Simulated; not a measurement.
# The self-interstitial O_i (6-fold void) in Ga2O3 (R-3c) at charge −2, part 2 of 2

Aim: the structure, spin and electronic states of O_i (6-fold void) in Ga2O3 (R-3c) with charge −2. The model is a cell of 80 host atoms with 1 O put in.

Plane-wave PAW DFT, PBEsol; relaxation and single points of a defect supercell at fixed charge in a uniform background.

So far: The starting structure; Geometry, PBEsol.

## 2. Geometry, PBEsol (continued)

Level of this step: plane-wave PAW DFT, PBEsol; relaxation of all atoms of a defect supercell at fixed charge in a uniform background; PAW set soft_1.

Step by step:

| step | energy less that of the first step (eV) | largest force component (eV/Å) |
| --- | --- | --- |
| 1 | 0.0000 | 3.6267 |
| 2 | -3.2780 | 2.2949 |
| 3 | -5.5565 | 1.5648 |
| 4 | -5.5155 | 2.9932 |
| 5 | -5.7805 | 0.1943 |
| 6 | -5.8194 | 0.4980 |
| 7 | -5.9140 | 0.8780 |
| 8 | -6.1237 | 0.8456 |
| 9 | -6.3070 | 1.3319 |
| 10 | -6.6435 | 0.9477 |
| 11 | -6.9135 | 0.4562 |
| 12 | -7.0296 | 0.0730 |
| 13 | -7.0312 | 0.0047 |

Relaxation step 4 was tried and not accepted.

The atoms that moved most (Å, from the sites as typed, ahead of the random displacement, the mean shift of all atoms taken out):

| atom | dx | dy | dz | length |
| --- | --- | --- | --- | --- |
| O49 | -0.602 | -0.060 | -0.996 | 1.166 |
| O81 | -0.493 | 0.831 | -0.096 | 0.971 |
| O55 | -0.189 | -0.239 | 0.313 | 0.437 |
| O46 | -0.083 | -0.300 | -0.284 | 0.421 |
| O6 | 0.244 | 0.067 | 0.229 | 0.341 |
| O45 | -0.035 | 0.228 | -0.201 | 0.306 |
| Ga44 | 0.132 | -0.019 | 0.263 | 0.295 |
| Ga13 | -0.054 | 0.087 | -0.235 | 0.257 |

The largest force component ends at 0.0047 eV/Å, within the tolerance of 0.02 eV/Å. The energy fell by 7.03 eV, counted from the randomly displaced start.

Neighbours of O81 at the end:

| atom | distance (Å) |
| --- | --- |
| Ga4 | 1.955 |
| Ga61 | 1.971 |
| Ga42 | 1.977 |
| Ga13 | 2.066 |
| O49 | 2.262 |
| O6 | 2.295 |
| O55 | 2.386 |
| O7 | 2.493 |

## 3. Levels and charges at this geometry

The relaxed structure is kept and the sampling changed to a 2×2×2 shifted mesh. This run also reports how far each state near the gap is spread.

The sampling is now a 2×2×2 shifted mesh.

The input, qm2.point/input.yaml:

```yaml
crystal:
  checkpoint: "../qm2.relax_smeared.run"
  host: checkpoint
total_charge: -2
basis:
  ecutwfc: 420
  xc_grid: 2
hamiltonian:
  xc: pbesol
  pseudopotentials: { kind: paw, paw: { folder: soft_1 }, xc_functional: pbe }
kpoints:
  mp_grid: { grid: [2, 2, 2], shift: [0.5, 0.5, 0.5] }
scf:
  occupations: { method: fermi_dirac, width: 0.01 }
  max_iter: 60
output:
  forces: true
  eigenvalues: true
  charged_corrections:
    epsilon: [4.48, 4.48, 4.34]
    static_epsilon: [13.08, 13.08, 18.82]
    defect_position: [0.011448, 0.008816, 0.479736]
  eigenstates: { localisation: true }
  populations: true
checkpoint:
  read: "../qm2.relax_smeared.run"
  write: "../qm2.point.run"
  compress: false
  write_wavefunctions: false
  write_every: 100000
```

Run with:

```
$ dft run input.yaml --threads 4 --pin off --max-ram 15073MiB --backend cpu --events-out ev --progress --plain --runs-dir out
```

Numbers of over 12 decimals in the logs are rounded to 6 here.

What it wrote:

```text
[...]
crystal.checkpoint: the structure is that of <dir>, a `relax` run, at its step 13: its result, under pbesol at a charge of -2 e; 81 atoms read, 0 with a starting moment; crystal.structure_sha256 for this input is
[...]
Crystal: 81 atoms, lattice volume = 776.784 Å³
Basis set: ecut = 420 eV, 15215 PW (Γ), exchange–correlation on 144×144×144 points (8 copies of the dense FFT grid, shifted against one another)
Bands: 437, of which v1, the nominal top of the filled ones, is band 356 counted from 1 (355 counted from 0)
Symmetry: 1 space group operations
[...]
k-points: 4 of 8 (time reversal used)
[...]
Stability of the state it starts from, as read at its close in the unpolarized treatment: not read negative (Ritz values of 1 − χ₀K, real part plus size of imaginary part, from 0.99 to 1.3, by its mixing steps under no symmetry)
[...]
iter 1 solved again at ethr=6.92e-7 eV; its pass at ethr=3.10e-3 eV (dr2=4.93e-3 eV) is discarded
[...]
SCF iter   7: F=-147267.301060 eV  HF=-147267.301060 eV  |F-HF|=5.24e-10  |Δ(HF+E_count)|=   1.35e-8  Δρ=1.79e-6  dr2=2.48e-8  ethr=1.40e-11  ⟨swp⟩=5.2  Hψ=6173  notcnv=0
SCF 1 converged in 7 iterations: F = -147267.301060 eV  dr2 = 2.48e-8
[...]
SCF converged after 7 iterations
Free energy (F): -147267.301060 eV
[...]
Internal energy: -147267.301060 eV  (E = F + TS)
E sigma→0 (E₀):  -147267.301060 eV
Fermi energy:    11.139082 eV
[...]
--- Forces (eV/Å), atoms counted from 1 ---
  atom   1  Ga     0.00583343     0.00182802    -0.00469576
  atom   2  Ga     0.00343006    -0.00721408     0.00540421
  [... 1 atom left out ...]
  atom   4  Ga    -0.00568137    -0.01146509    -0.00590107
  [... 1 atom left out ...]
  atom   6  O      0.03411319    -0.00416506    -0.02527003
  [... 6 atoms left out ...]
  atom  13  Ga    -0.00574872     0.01325683     0.00264131
  [... 14 atoms left out ...]
  atom  28  O      0.00910691    -0.03258647     0.00182404
  [... 8 atoms left out ...]
  atom  37  O     -0.00749316    -0.03899531     0.00390602
  [... 4 atoms left out ...]
  atom  42  Ga     0.02576845    -0.00006460     0.00056114
  [... 12 atoms left out ...]
  atom  55  O     -0.02423214     0.00509379    -0.02426693
  [... 5 atoms left out ...]
  atom  61  Ga    -0.01386240     0.02526913     0.00052430
  [... 18 atoms left out ...]
  atom  80  O     -0.03025880    -0.00594855     0.00224130
  atom  81  O      0.01897241     0.00001433    -0.01772972
  max |Σ_I F_I| component: 1.03e-5 eV/Å
[...]
F Makov-Payne    = n/a  (the rows are of the electrons' constant alone; dft place-levels tells what screens the charge)
[...]
--- Band table (eV) ---
[...]
[... further k-points left out ...]
--- Löwdin populations: 81 sites ---
  site symbol       q [e]
     0     Ga     11.9983
     1     Ga     12.0000
  [... 1 atom left out ...]
     3     Ga     12.0130
  [... 1 atom left out ...]
     5      O      6.6450
  [... 6 atoms left out ...]
    12     Ga     11.9970
  [... 14 atoms left out ...]
    27      O      6.6546
  [... 8 atoms left out ...]
    36      O      6.6505
  [... 4 atoms left out ...]
    41     Ga     12.0064
  [... 12 atoms left out ...]
    54      O      6.6721
  [... 5 atoms left out ...]
    60     Ga     12.0063
  [... 18 atoms left out ...]
    79      O      6.6495
    80      O      6.6473
  spilling = 0.002573 (of n_electrons = 712.000000)
```

Wall time 2.4 min (4 threads of Arm Neoverse V2, shared host); peak memory 5.9 GiB; 9.3 min of CPU time.

In the SCF lines HF is the Harris–Foulkes energy and dr2 the Hartree energy of the density residual, in eV; the loop may stop once dr2 is under the threshold and the program's other checks hold. Hψ counts applications of the Hamiltonian.

Under PBEsol at a 2×2×2 shifted mesh the largest force component on this structure is 0.04 eV/Å.

From eigenstates.tsv, first k-point; energies on the run's zero. The participation number counts the atoms that a state is spread over, of 81; bands count from 0.

| spin | band | energy (eV) | occupation | participation | largest share on | share |
| --- | --- | --- | --- | --- | --- | --- |
| both | 350 | 9.011 | 2.00 | 22.9 | O40 | 0.12 |
| both | 351 | 9.066 | 2.00 | 22.8 | O9 | 0.09 |
| both | 352 | 9.130 | 2.00 | 27.8 | O59 | 0.07 |
| both | 353 | 9.611 | 2.00 | 7.7 | O46 | 0.21 |
| both | 354 | 9.700 | 2.00 | 8.2 | O55 | 0.21 |
| both | 355 | 9.999 | 2.00 | 6.3 | O49 | 0.27 |
| both | 356 | 12.257 | 0.00 | 79.9 | Ga12 | 0.02 |
| both | 357 | 14.099 | 0.00 | 79.6 | Ga4 | 0.02 |
| both | 358 | 15.056 | 0.00 | 49.2 | Ga61 | 0.07 |
| both | 359 | 15.129 | 0.00 | 48.4 | Ga61 | 0.06 |
| both | 360 | 15.170 | 0.00 | 69.1 | Ga2 | 0.03 |

Under PBEsol at the first k-point of a 2×2×2 shifted mesh, the highest filled state is spread over 6 of 81 atoms, and the lowest empty one, 2.26 eV above it, is spread over 80 of 81 atoms.

Valence electrons by atom (Löwdin), nearest atoms first, with the excess over far atoms of the same element, which can also hold differences between inequivalent host sites (the log counts sites from 0):

| atom | distance from the centre (Å) | electrons | excess |
| --- | --- | --- | --- |
| O81 | 0.97 | 6.647 | -0.009 |
| Ga13 | 1.71 | 11.997 | -0.002 |
| Ga61 | 1.78 | 12.006 | 0.007 |
| O28 | 2.12 | 6.655 | -0.002 |
| O37 | 2.19 | 6.650 | -0.006 |
| O80 | 2.24 | 6.650 | -0.007 |
| O6 | 2.26 | 6.645 | -0.012 |
| O55 | 2.44 | 6.672 | 0.016 |

From the caveats of place-levels on the PBEsol run of this state at a 2×2×2 shifted mesh, each cut to its opening words:

- charge −2: it parts from the run at its places by a charge that spreads by about 2 Å along one vector (1.4 Å or more is wide), by its potential at epsilon [4.48, 4.48, [...]
- charge −2: its alignment with the host at atomic sites is doubtful: the mean over the far sites moves by -0.0947 eV from their farther parts to their nearer, more than [...]
- charge −2: the far atoms show a dipole or second moment of the defect's charge, for which the correction takes or leaves out 0.29 eV: further moments aren't read, and the [...]
- charge −2: its displacements don't fall off away from the defect: farther atoms stand 0.065 Å off the host's places

## 4. Summary of results

```json
{"charge": "−2", "total moment": "none, the run has no spin polarisation", "energy gained in the first finished relaxation of this state as set up": "7.03 eV, from the start as set up", "largest displacement from the places given at the start": "1.17 Å", "neighbours of O81": "Ga 1.95, Ga 1.97, Ga 1.98, Ga 2.07, O 2.26, O 2.29 Å", "highest filled state at the first k-point": "spread over 6 of 81 atoms", "lowest empty state at the first k-point": "2.26 eV above it, spread over 80 of 81 atoms"}
```

In words: At charge −2 the cell relaxes by 7.03 eV from its start (a figure that depends in part on that start) in its first finished relaxation; after the last one (PBEsol) atoms stand up to 1.17 Å from the places given at the start; at the first k-point the highest filled state is spread over 6 of 81 atoms and the lowest empty one lies 2.26 eV above it. place-levels (PBEsol) holds charge −2 at 0 μB (lowest) and 2 μB (2.41 eV over the lowest), and puts (−1/−2) at 1.90 eV (no change of the lowest state) above the valence top, with a gap of 2.70 eV. The energy fell by 7.031 eV from the randomly displaced start; against the sites as typed, O49 ends farthest off, by 1.17 Å, once the mean shift is taken out. O81 ends 0.97 Å from where it was put, so the defect's name tells the start alone. Against a neutral run at the same places, place-levels reads the difference in charge as wide (2.00 Å where it is widest against the cell, wide from 1.43 Å); the carrier so read can be that of either run. Fixed occupations did not converge here, and a width of 0.01 eV did. Limits: PBEsol makes the gap too small and tends to spread out bound carriers.

[Logs are printed without paths, hosts, clocks, repeated set-up lines and the standing remarks that a program may print on its own settings, such as how far it seeks lower states.]

[Hosts, paths, dates, database ids (printed as entryN), source tags and the programs' standing remarks are cut or masked in the printed files.]

[A defect's name tells the site on which it was built; relaxed atoms can leave that site.]

[For some hosts the program warned that the k-mesh of the response run may be too coarse for force constants and the static dielectric constant; such warnings are not shown here.]
